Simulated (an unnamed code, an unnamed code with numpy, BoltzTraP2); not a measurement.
## Carriers in MnI2

Wanted: the gap, valleys, effective masses and constant-relaxation-time transport of MnI2.

Calculated with the unnamed code; DFT PBEsol, scalar-relativistic, plane waves, PAW.

This is a report of a sequence of runs, with most program output left out.

The database entry behind the starting cell has ideal inner coordinates that were not refined, so it need not match the best structure at ambient conditions.

### Step 1. The structure

Symmetry: P-3m1, No. 164, trigonal system. Conventional cell: a = 4.160 Å, b = 4.160 Å, c = 6.820 Å, α = 90.00°, β = 90.00°, γ = 120.00°. Nearest to Mn lie 6 I at 2.95 Å. I has 3 Mn at 2.95 Å nearest. Farther neighbours and most contacts between anions are not listed.

### Step 2. A first look on a coarse mesh

A coarse mesh with broad smearing shows cheaply whether there is a gap and how far the cell is from rest, and whether the moments survive. The later settings follow from it.

The input, input.yaml:

```yaml
crystal:
  lattice:
    - [4.16, 0.0, 0.0]
    - [-2.08, 3.602666, 0.0]
    - [0.0, 0.0, 6.82]
  atoms:
    - { symbol: Mn, position: [0.0, 0.0, 0.0], spin: 4.0 }
    - { symbol: I, position: [0.333333, 0.666667, 0.25] }
    - { symbol: I, position: [0.666667, 0.333333, 0.75] }
kpoints:
  mp_grid: { grid: [6, 6, 4] }
hamiltonian:
  xc: pbesol
scf:
  occupations: { method: gaussian, width: 0.05 }
output:
  forces: true
  stress: true
  eigenvalues: true
  populations: true
magnetization:
  spin_polarized: true
```

Command:

```sh
$ dft run input.yaml --threads 2 --pin off --max-ram 5120MiB --backend cpu --events-out ev --progress --plain --runs-dir out
```

Run time: 2.1 s. Hardware: 2 threads of AMD EPYC 9R45, shared host; peak memory 0.51 GiB; 3.9 s of CPU time.

This step gave:

| Property | Result |
| --- | --- |
| free energy | -18734.2748 eV |
| magnetization | 5.000 μB |
| absolute magnetization | 5.000 μB |
| site moments | 4.486, 0.09843, 0.09843 μB |
| pressure | -2.488 GPa |
| energy per atom | -6244.7583 eV |
| volume per atom | 34.07 Å³ |
| gap by spin | 2.518, 1.791 eV |
| VBM k | 0, 0, -0.5 |
| CBM k | 0, -0.5, 0 |
| gap on the ground-state mesh | 1.101 eV |
| direct gap on the ground-state mesh | 1.244 eV |

Site moment by atom:

```tsv
atom	site moment (μB)
Mn1	4.49
I2	0.10
I3	0.10
```

Force by atom:

```tsv
atom	x (eV/Å)	y (eV/Å)	z (eV/Å)	size
Mn1	0.000	0.000	0.000	0.000
I2	0.000	0.000	-0.533	0.533
I3	0.000	0.000	0.533	0.533
```

The cell starts stretched (-2.5 GPa), and the mesh shows a gap of 1.10 eV.

### Step 3. The cell as tabulated

The cell keeps its given size, so that the results do not carry the functional's error in volume. The ions relax in it.

The input, input.yaml:

```yaml
crystal:
  lattice:
    - [4.16, 0.0, 0.0]
    - [-2.08, 3.602666, 0.0]
    - [0.0, 0.0, 6.82]
  atoms:
    - { symbol: Mn, position: [0.0, 0.0, 0.0], spin: 4.93 }
    - { symbol: I, position: [0.333333, 0.666667, 0.25] }
    - { symbol: I, position: [0.666667, 0.333333, 0.75] }
kpoints:
  mp_grid: { grid: [9, 9, 4] }
hamiltonian:
  xc: pbesol
scf:
  occupations: { method: gaussian, width: 0.02 }
output:
  forces: true
  stress: true
  eigenvalues: true
  populations: true
  write_density: true
  write_potential: true
  elf: true
  volumetric_format: npy
magnetization:
  spin_polarized: true
relax:
  adjacent_minimum: "off"
  f_tol: 0.001
  max_steps: 60
```

Wall time 13 s (2 threads); peak memory 0.62 GiB.

The steps of the relaxation:

```tsv
step	energy less that of the first step (eV)	largest force component (eV/Å)
1	0.0000	0.5328
2	-0.0313	0.3937
3	-0.0579	0.0534
4	-0.0584	0.0038
5	-0.0585	0.0004
```

Forces are held to the 12 operations that the run works with; a distortion that breaks them can't arise in this run.

The atoms that moved most (Å):

```tsv
atom	dx	dy	dz	length
I2	0.000	0.000	-0.107	0.107
I3	0.000	0.000	0.107	0.107
```

The relaxed structure:

```xyz
3
Lattice="4.1600 0.0000 0.0000 -2.0800 3.6027 0.0000 0.0000 0.0000 6.8200" Properties=species:S:1:pos:R:3 pbc="T T T"
Mn    0.0000    0.0000    0.0000
I     0.0000    2.4018    1.5978
I     2.0800    1.2009    5.2222
```

This step gave:

```
free energy                         : -18734.3347 eV
site moments                        : 4.432, 0.1045, 0.1045 μB
pressure                            : -0.8940 GPa
energy per atom                     : -6244.7782 eV
gap by spin                         : 2.657, 1.805 eV
CBM k                               : 0, 0.4444, 0
gap on the ground-state mesh        : 1.046 eV
direct gap on the ground-state mesh : 1.159 eV
```

Site moment by atom:

```tsv
atom	site moment (μB)
Mn1	4.43
I2	0.10
I3	0.10
```

Spin density in the ac plane at fractional y = 0.000, with atoms of Mn within 0.2 Å of it.

Ten even steps from '0' (0.0 e/Å³) to '9' (7.7 e/Å³), each cell a mean:
```
73000000000014
21000000000001
00000000000000
00000000000000
00000000000000
00000000000000
00000000000000
00000000000000
00000000000000
00000000000000
00000000000000
00000000000000
00000000000000
00000000000000
00000000000000
00000000000000
00000000000000
00000000000000
00000000000000
10000000000000
52000000000013
95100000000027
```
Columns run along a (4.2 Å), rows up along c (6.8 Å). Atoms in or near the plane, at fractional coordinates: Mn at (0.00, 0.00).

ELF in the ac plane at fractional y = 0.000, with atoms of Mn within 0.2 Å of it. It is the smooth field of the valence electrons, not physical close to the nuclei.

Values, 22 rows by 14 columns, each cell a mean:
```
0.82 0.72 0.41 0.17 0.14 0.17 0.19 0.19 0.18 0.17 0.13 0.22 0.55 0.76
0.58 0.48 0.25 0.15 0.23 0.33 0.40 0.41 0.38 0.31 0.18 0.16 0.35 0.52
0.24 0.19 0.14 0.20 0.40 0.56 0.63 0.63 0.61 0.53 0.31 0.17 0.15 0.21
0.11 0.12 0.17 0.32 0.56 0.67 0.69 0.69 0.69 0.66 0.47 0.27 0.14 0.11
0.09 0.11 0.21 0.39 0.63 0.70 0.70 0.70 0.71 0.70 0.55 0.34 0.16 0.11
0.06 0.08 0.19 0.39 0.63 0.71 0.72 0.71 0.72 0.70 0.55 0.33 0.13 0.07
0.04 0.05 0.15 0.33 0.59 0.70 0.73 0.73 0.73 0.68 0.50 0.28 0.09 0.05
0.02 0.03 0.09 0.24 0.48 0.62 0.70 0.71 0.67 0.59 0.39 0.19 0.05 0.02
0.01 0.01 0.05 0.12 0.28 0.40 0.49 0.51 0.46 0.37 0.21 0.10 0.03 0.01
0.00 0.01 0.02 0.04 0.08 0.13 0.16 0.17 0.15 0.12 0.06 0.03 0.01 0.01
0.00 0.00 0.01 0.01 0.02 0.03 0.04 0.04 0.03 0.03 0.02 0.01 0.01 0.00
0.00 0.01 0.01 0.02 0.04 0.06 0.08 0.08 0.07 0.06 0.03 0.02 0.01 0.00
0.01 0.01 0.03 0.09 0.20 0.30 0.37 0.39 0.35 0.27 0.15 0.07 0.02 0.01
0.01 0.02 0.07 0.19 0.42 0.56 0.64 0.66 0.62 0.53 0.33 0.16 0.04 0.02
0.03 0.04 0.12 0.30 0.56 0.68 0.73 0.74 0.72 0.66 0.46 0.25 0.08 0.04
0.05 0.07 0.18 0.37 0.62 0.71 0.72 0.72 0.72 0.70 0.54 0.32 0.12 0.06
0.08 0.10 0.21 0.40 0.64 0.71 0.70 0.70 0.71 0.70 0.56 0.34 0.15 0.10
0.10 0.12 0.19 0.35 0.60 0.69 0.70 0.69 0.70 0.68 0.51 0.30 0.15 0.11
0.16 0.14 0.15 0.24 0.47 0.61 0.66 0.67 0.66 0.59 0.38 0.21 0.13 0.15
0.44 0.36 0.19 0.15 0.29 0.42 0.51 0.52 0.48 0.39 0.22 0.15 0.25 0.39
0.75 0.65 0.36 0.16 0.16 0.22 0.25 0.25 0.24 0.20 0.14 0.20 0.49 0.69
0.88 0.78 0.46 0.19 0.12 0.13 0.13 0.12 0.13 0.13 0.12 0.25 0.61 0.82
```
Columns run along a (4.2 Å), rows up along c (6.8 Å). Atoms in or near the plane, at fractional coordinates: Mn at (0.00, 0.00).

Electrostatic potential energy in the ac plane at fractional y = 0.000, with atoms of Mn within 0.2 Å of it. With pseudopotentials it is smooth inside the atoms' cores, unlike the true potential.

Values in eV, 22 rows by 14 columns, each cell a mean:
```
-39 -39 -24  -4   6   9  10  10   9   8   4  -8 -33 -39
-35 -29 -11   1   7   8   9   9   9   8   5  -1 -19 -31
-10  -6   2   6   8   8   7   7   8   8   7   5  -1  -7
  4   5   7   8   8   7   5   5   6   7   8   8   6   5
  8   9   9   9   8   6   4   3   5   7   9   9   9   9
 10  10  10  10   8   7   4   4   5   7   9  10  10  10
 11  11  11  10   9   8   6   6   7   8  10  11  11  11
 11  11  11  11  10   9   9   8   9  10  11  11  11  11
 12  12  12  11  11  11  10  10  10  11  11  11  12  12
 12  12  12  12  11  11  11  11  11  11  12  12  12  12
 12  12  12  12  12  12  11  11  11  12  12  12  12  12
 12  12  12  12  12  11  11  11  11  11  12  12  12  12
 12  12  12  11  11  11  11  11  11  11  11  12  12  12
 12  12  11  11  11  10   9   9  10  10  11  11  11  12
 11  11  11  11  10   9   7   7   8   9  10  11  11  11
 11  11  10  10   9   7   5   4   6   7   9  10  11  11
  9   9  10   9   8   6   4   3   5   7   9  10  10   9
  6   7   8   8   8   7   5   4   5   7   8   8   7   6
 -3   0   4   7   8   8   7   6   7   8   8   6   3  -1
-27 -20  -5   3   7   8   9   9   9   8   6   2 -11 -23
-38 -38 -20  -2   6   9  10  10   9   8   4  -6 -30 -38
-39 -39 -29  -6   6   9  10  10  10   8   3 -11 -36 -39
```
Columns run along a (4.2 Å; values clipped at the 3rd and 97th percentile), rows up along c (6.8 Å). Atoms in or near the plane, at fractional coordinates: Mn at (0.00, 0.00).

### Step 4. Band mesh and path

Transport needs the bands over the whole zone. They are solved at fixed density on 18×18×10 points, with empty bands.

The input, input.yaml:

```yaml
crystal:
  lattice:
    - [4.1600001849, 0.0, 0.0]
    - [-2.0800000925, 3.6026658399, 0.0]
    - [0.0, 0.0, 6.82]
  atoms:
    - { symbol: Mn, position: [0.0, 0.0, 0.0], spin: 4.88 }
    - { symbol: I, position: [0.3333333333, 0.6666666667, 0.2342770338], spin: 0.11 }
    - { symbol: I, position: [0.6666666667, 0.3333333333, 0.7657229662], spin: 0.11 }
kpoints:
  mp_grid: { grid: [9, 9, 4] }
  band_path:
    path:
      - [[0.0, 0.0, 0.0], [0.5, 0.0, 0.0], [0.33333333, 0.33333333, 0.0], [0.0, 0.0, 0.0], [0.0, 0.0, 0.5], [0.5, 0.0, 0.5], [0.33333333, 0.33333333, 0.5], [0.0, 0.0, 0.5]]
      - [[0.5, 0.0, 0.5], [0.5, 0.0, 0.0]]
      - [[0.33333333, 0.33333333, 0.5], [0.33333333, 0.33333333, 0.0]]
    npoints: 8
hamiltonian:
  xc: pbesol
scf:
  occupations: { method: gaussian, width: 0.01 }
  n_extra_bands: 9
output:
  eigenvalues: true
  populations: true
  boltztrap: { nscf_kmesh: [18, 18, 10] }
magnetization:
  spin_polarized: true
checkpoint:
  read: start.run
  write: ck
  compress: false
  write_wavefunctions: false
  write_every: 100000
```

It took 12 s on 2 threads; peak memory 1.2 GiB; 24 s of CPU time.

The electronic bands at the labelled points (eV, zero at the Fermi level of the run; # counts the bands kept):

```tsv
point	up #7	up #9	up #10	up #11	down #6	down #7	down #8	down #9
Γ	-1.61	-1.41	-0.62	-0.62	-1.28	0.78	0.78	0.93
halfway	-2.57	-2.15	-0.97	-0.65	-1.68	0.67	1.09	1.20
M	-3.00	-2.87	-1.06	-0.64	-2.44	0.51	1.15	1.15
halfway	-3.00	-2.56	-1.19	-1.17	-2.61	0.83	1.13	1.15
K	-3.05	-2.60	-1.44	-1.44	-2.78	0.93	1.19	1.19
halfway	-2.68	-1.84	-1.21	-0.80	-1.80	0.86	1.04	1.23
Γ	-1.61	-1.41	-0.62	-0.62	-1.28	0.78	0.78	0.93
halfway	-2.03	-1.66	-0.57	-0.57	-1.50	0.78	0.78	0.95
A	-2.71	-1.70	-0.52	-0.52	-1.54	0.77	0.77	0.95
halfway	-2.41	-2.08	-1.43	-0.77	-2.09	0.66	1.10	1.25
L	-2.89	-2.60	-0.89	-0.85	-2.40	0.52	1.15	1.16
halfway	-3.01	-2.69	-0.98	-0.81	-2.34	0.79	1.15	1.16
H	-3.05	-2.73	-0.88	-0.88	-2.30	0.97	1.15	1.15
halfway	-2.53	-2.30	-1.23	-1.01	-2.11	0.89	0.96	1.24
A	-2.71	-1.70	-0.52	-0.52	-1.54	0.77	0.77	0.95
jump to L	-2.89	-2.60	-0.89	-0.85	-2.40	0.52	1.15	1.16
halfway	-2.95	-2.84	-0.94	-0.74	-2.44	0.52	1.15	1.15
M	-3.00	-2.87	-1.06	-0.64	-2.44	0.51	1.15	1.15
jump to H	-3.05	-2.73	-0.88	-0.88	-2.30	0.97	1.15	1.15
halfway	-3.05	-2.67	-1.16	-1.16	-2.52	0.95	1.17	1.17
K	-3.05	-2.60	-1.44	-1.44	-2.78	0.93	1.19	1.19
```

No band crosses the Fermi level on this path.

### Step 5. Effective masses

The curvature is taken from levels at small steps around each extremum, in 13 directions and at two step lengths.

input.yaml, the sections that differ from step 4:

```yaml
kpoints:
  mp_grid: { grid: [9, 9, 4] }
output:
  eigenvalues: true
  populations: true
  eigenstates:
    kpoints:
      - [0.0, -0.5, 0.0]
      - [0.005296677, -0.502648338, 0.0]
      - [0.0, -0.495412943, 0.0]
      - [0.0, -0.5, 0.008683494]
      - [0.003745316, -0.498629119, 0.0]
      - [0.003745316, -0.505116197, 0.0]
      - [0.003745316, -0.501872658, 0.006140157]
      - [0.003745316, -0.501872658, -0.006140157]
      [... 257 more points cut here ...]
# crystal, hamiltonian, scf, magnetization, checkpoint: as in step 4
```

Run time: 9.5 s. Hardware: 2 threads; peak memory 1 GiB.

Numbers from this step:

```yaml
gap: 1.036 eV
least_direct_gap_at_the_extrema: 1.149 eV
```

Principal masses from central differences at 0.008 and 0.03 1/Å; none where several bands meet, where no mass tensor could be fitted or where the gap at the point is too small for a parabola. Band extrema:

```tsv
band	point	k1	k2	k3	valleys in the zone	degeneracy	E - E_VBM (eV)	direct gap there (eV)	m1 (m_e)	m2 (m_e)	m3 (m_e)	DOS mass of one valley (m_e)	conductivity mass (m_e)	non-parabolicity (1/eV)
conduction	M	0	-0.5	0	3	1	1.036	1.149	0.457	3.77	21.3	3.32	1.2	-
conduction	L	0	-0.5	-0.5	3	1	1.044	1.374	-	-	-	-	-	-
conduction	A	0	0	-0.5	1	2	1.296	1.296	-	-	-	-	-	-
valence	A	0	0	-0.5	1	2	0	1.296	-	-	-	-	-	-
valence	M	0	-0.5	0	3	1	-0.1124	1.149	-	-	-	-	-	-
```

Cartesian directions of the cell. Directional masses, by row:

```tsv
band	point	branch from the edge	offset from the edge (eV)	m along 100 (m_e)	m along 010 (m_e)	m along 001 (m_e)	m along 110 (m_e)	m along 101 (m_e)	m along 011 (m_e)	m along 111 (m_e)
conduction	M	1	0	0.456	3.75	20.6	0.817	0.897	6.06	1.19
conduction	L	1	0	0.573	5.13	-	1.03	1.15	10.9	1.56
conduction	A	1	0	2.69	2.86	59.6	2.77	5.22	6.19	3.76
conduction	A	2	0	1.14	1.11	59.6	1.13	2.19	2.06	1.71
valence	A	1	0	1.43	1.44	3.43	1.44	2.34	5.92	1.34
valence	A	2	0	0.271	0.271	3.43	0.271	0.485	0.431	0.421
valence	M	1	0	0.299	38.4	1.53	0.595	0.501	4.4	0.79
```

Band alignment, in eV, zero at the valence-band maximum:

```tsv
	energy (eV)
conduction M	1.04
conduction L	1.04
conduction A	1.30
conduction A	1.30
valence A	0.00
valence A	0.00
valence M	-0.11
```

The refined gap is 1.036 eV, 9 meV under the value on the ground-state mesh, which misses an extremum. Spin–orbit coupling is left out, and with these heavy atoms it can move the edges and change the masses.

### Step 6. Transport from the interpolated bands

The bands are interpolated by star functions and summed on a fine mesh. With rigid bands and one relaxation time τ, the Seebeck coefficient is free of τ and the conductivities scale with it.

This step: DFT PBEsol, scalar-relativistic, plane waves, PAW (unnamed code with numpy post-processing).

Numbers from this step:

```
hole density-of-states mass at 300 K     : 2 m_e, all valleys
electron density-of-states mass at 300 K : 5.34 m_e, all valleys; rough where light
gap used                                 : 1.036 eV
```

Rigid bands, constant relaxation time; rows that the mesh does not resolve are left out; y agrees with x. Transport, by row, the first 40 of 48 rows:

```tsv
T (K)	doping (cm^-3, + holes)	mu - E_VBM (eV)	S x (uV/K)	S z (uV/K)	sigma/tau x (1/(Ω m s))	sigma/tau z (1/(Ω m s))	kappa_e/tau x (W/(m K s))	kappa_e/tau z (W/(m K s))	S² sigma/tau x (W/(m K² s))	S² sigma/tau z (W/(m K² s))	R_H, B along z (cm³/C)	Lorenz number (1e-8 V²/K²)	conductivity mass (m_e)	minority/majority carriers	mean S with tau ~ 1/DOS (uV/K)
300	-1.00e21	1.105	-90.8	-161.1	2.52e19	3.09e16	1.38e14	2.40e11	2.07e11	8.02e8	-0.00245	1.83	1.68	1.90e-20	-78.3
300	-3.00e20	1.046	-186.6	-199.9	8.11e18	8.43e15	3.74e13	8.37e10	2.82e11	3.37e8	-0.00806	1.54	1.56	6.30e-19	-175.4
300	-1.00e20	1.01	-280	-257	2.75e18	3.31e15	1.19e13	2.94e10	2.16e11	2.19e8	-0.0241	1.44	1.53	7.50e-18	-268.4
300	-3.00e19	0.9769	-383.5	-348.2	8.31e17	1.09e15	3.52e12	8.86e9	1.22e11	1.32e8	-0.0802	1.41	1.53	9.20e-17	-371.5
300	-1.00e19	0.9478	-478.1	-439.5	2.77e17	3.73e14	1.17e12	2.95e9	6.34e10	72000000	-0.241	1.4	1.52	8.50e-16	-466
300	-3.00e18	0.9164	-581.8	-542	8.33e16	1.13e14	3.49e11	8.86e8	2.82e10	33200000	-0.802	1.4	1.52	9.50e-15	-569.7
300	-1.00e18	0.8879	-676.5	-636.4	2.78e16	3.78e13	1.16e11	2.95e8	1.27e10	15300000	-2.41	1.4	1.52	8.60e-14	-664.3
300	-1.00e17	0.8284	-874.9	-834.7	2.78e15	3.78e12	1.16e10	29500000	2.13e9	2630000	-24.1	1.4	1.52	8.60e-12	-862.7
300	1.00e17	0.1697	797.2	792.4	3.67e15	6.40e14	2.23e10	4.32e9	2.33e9	4.02e8	58.7	2.05	1.06	8.60e-12	724.7
300	1.00e18	0.1101	598.9	594.2	3.67e16	6.39e15	2.23e11	4.32e10	1.32e10	2.26e9	5.86	2.05	1.06	8.60e-14	526.4
300	3.00e18	0.0815	504.5	499.9	1.10e17	1.92e16	6.70e11	1.30e11	2.80e10	4.79e9	1.95	2.05	1.06	9.40e-15	432
300	1.00e19	0.0496	401.7	397.6	3.66e17	6.36e16	2.24e12	4.33e11	5.91e10	1.01e10	0.582	2.06	1.06	8.30e-16	329.2
300	3.00e19	0.0191	309.9	306.8	1.09e18	1.89e17	6.75e12	1.31e12	1.05e11	1.78e10	0.191	2.08	1.07	8.50e-17	237.1
300	1.00e20	-0.0189	216.1	216.5	3.58e18	6.07e17	2.26e13	4.40e12	1.67e11	2.84e10	0.0548	2.13	1.09	5.80e-18	141.9
300	3.00e20	-0.0633	146.1	154.6	1.02e19	1.70e18	6.46e13	1.28e13	2.17e11	4.07e10	0.0164	2.15	1.15	3.50e-19	72.1
300	1.00e21	-0.1314	82	99.9	2.98e19	5.46e18	1.72e14	3.79e13	2.00e11	5.45e10	0.00376	1.96	1.3	7.50e-21	41.8
600	-1.00e21	1.085	-140.6	-225.1	2.20e19	4.46e16	1.75e14	5.74e11	4.35e11	2.26e9	-0.00249	1.33	1.92	2.10e-10	-119.3
600	-3.00e20	0.9999	-242.9	-320.6	7.08e18	1.19e16	5.20e13	1.71e11	4.18e11	1.22e9	-0.00828	1.23	1.79	3.70e-9	-224.1
600	-1.00e20	0.9368	-337.4	-409.1	2.40e18	3.88e15	1.72e13	5.82e10	2.73e11	6.50e8	-0.0248	1.19	1.76	3.70e-8	-319.3
600	-3.00e19	0.8724	-441.1	-510	7.25e17	1.16e15	5.13e12	1.78e10	1.41e11	3.02e8	-0.0826	1.18	1.75	4.30e-7	-423.2
600	-1.00e19	0.815	-535.8	-602.7	2.42e17	3.87e14	1.71e12	6.57e9	6.95e10	1.41e8	-0.248	1.18	1.74	3.90e-6	-517.9
600	-3.00e18	0.7526	-639.4	-692.9	7.27e16	1.17e14	5.23e11	4.03e9	2.97e10	56100000	-0.825	1.2	1.74	4.40e-5	-621.4
600	-1.00e18	0.6957	-733.1	-677.8	2.42e16	4.10e13	2.02e11	7.04e9	1.30e10	18800000	-2.47	1.41	1.74	4.00e-4	-714.3
600	-1.00e17	0.5785	-838.6	883.8	2.63e15	2.61e13	3.08e11	1.05e10	1.85e9	20400000	-19.4	19.8	-	0.037	-738.1
600	1.00e17	0.4078	837.3	941.2	3.16e15	6.00e14	2.70e11	1.04e10	2.21e9	5.31e8	44.9	13.2	-	0.037	794.3
600	1.00e18	0.2906	703.3	746.5	2.96e16	5.78e15	2.97e11	9.59e10	1.46e10	3.22e9	5	1.77	1.3	4.00e-4	627.5
600	3.00e18	0.2338	609.4	652.1	8.86e16	1.73e16	8.21e11	2.88e11	3.29e10	7.37e9	1.67	1.65	1.3	4.40e-5	533.3
600	1.00e19	0.1712	506	548.8	2.95e17	5.77e16	2.70e12	9.58e11	7.55e10	1.74e10	0.499	1.64	1.31	3.90e-6	430
600	3.00e19	0.1134	412.1	455.6	8.80e17	1.73e17	8.06e12	2.87e12	1.49e11	3.59e10	0.165	1.64	1.31	4.30e-7	336.5
600	1.00e20	0.048	310.9	356.5	2.89e18	5.73e17	2.64e13	9.49e12	2.79e11	7.28e10	0.0486	1.63	1.33	3.60e-8	236.6
600	3.00e20	-0.0173	222.5	273.4	8.31e18	1.70e18	7.54e13	2.80e13	4.12e11	1.27e11	0.0154	1.63	1.38	3.40e-9	152.6
600	1.00e21	-0.104	132.6	197.2	2.43e19	5.63e18	2.21e14	9.09e13	4.27e11	2.19e11	0.00408	1.64	1.56	1.90e-10	78
900	-1.00e21	1.048	-166	-267.6	1.84e19	5.36e16	1.55e14	1.12e12	5.07e11	3.83e9	-0.00265	0.939	2.29	8.60e-7	-144.1
900	-3.00e20	0.9358	-270.7	-367.9	5.94e18	1.49e16	4.83e13	3.69e11	4.35e11	2.02e9	-0.00877	0.905	2.13	1.20e-5	-250
900	-1.00e20	0.8452	-365.5	-440.2	2.02e18	4.94e15	1.67e13	2.80e11	2.70e11	9.58e8	-0.0262	0.924	2.09	1.20e-4	-345.1
900	-3.00e19	0.7501	-467.2	-329.8	6.12e17	1.69e15	6.73e12	5.56e11	1.34e11	1.84e8	-0.0867	1.27	2.07	0.0013	-445.8
900	-1.00e19	0.6651	-543.4	335.3	2.09e17	1.21e15	7.18e12	7.59e11	6.17e10	1.36e8	-0.245	4.01	2.04	0.012	-512.5
900	-3.00e18	0.5795	-495.9	801.6	7.69e16	2.33e15	1.57e13	4.28e11	1.89e10	1.50e9	-0.46	22.6	-	0.11	-401.3
900	-1.00e18	0.5271	-238	828.3	5.12e16	4.34e15	2.30e13	2.93e11	2.90e9	2.97e9	-0.00423	48.2	-	0.42	-77.6
900	-1.00e17	0.4966	10.4	811.6	4.78e16	6.36e15	2.47e13	2.69e11	5200000	4.19e9	0.653	54.1	-	0.91	163
```

Mean of the diagonal. The Seebeck coefficient by p-type doping:

```tsv
p-type doping (cm^-3)	300 K (μV/K)	600 K (μV/K)	900 K (μV/K)
1.0e17	796	872	316
1.0e18	597	718	462
3.0e18	503	624	588
1.0e19	400	520	571
3.0e19	309	427	487
1.0e20	216	326	385
3.0e20	149	240	294
1.0e21	88	154	198
```

The density of states has structure finer than the step of the table below, so its rows give means over 0.2 eV, whole bins alone (the curve runs from -1.5 to 2.52 eV). Peaks (eV: height): -0.30: 6.56, 1.46: 4.17, 1.68: 19.7, 2.38: 5.93.

Table of density of states by energy, zero at the valence-band maximum; means over each step:

```tsv
energy (eV)	density of states (states/eV/cell)
-1.4	2.20
-1.2	1.64
-1.0	1.09
-0.8	1.48
-0.6	1.99
-0.4	3.46
-0.2	2.55
0.0	0.234
0.2	0
0.4	0
0.6	0
0.8	0
1.0	0.442
1.2	2.10
1.4	3.25
1.6	6.74
1.8	2.47
2.0	1.04
2.2	4.51
2.4	4.23
```

The hot, lightly doped rows show conduction by both carriers. Its onset is set by the gap, which a semilocal level does not get right.

Settings: bands on 18×18×10 points, 1870 star functions (5 a point), sums on 99×99×50; no shift of the gap.

(Part 1 of 2 ends here.)

[Launcher and loader lines and one remark on files are left out of these logs.]

[Logs are printed without paths, hosts, clocks, repeated set-up lines and the standing remarks that a program may print on its own settings, such as how far it seeks lower states.]

[Hosts, paths, dates, database ids (printed as entryN), source tags and the programs' standing remarks are cut or masked in the printed files.]
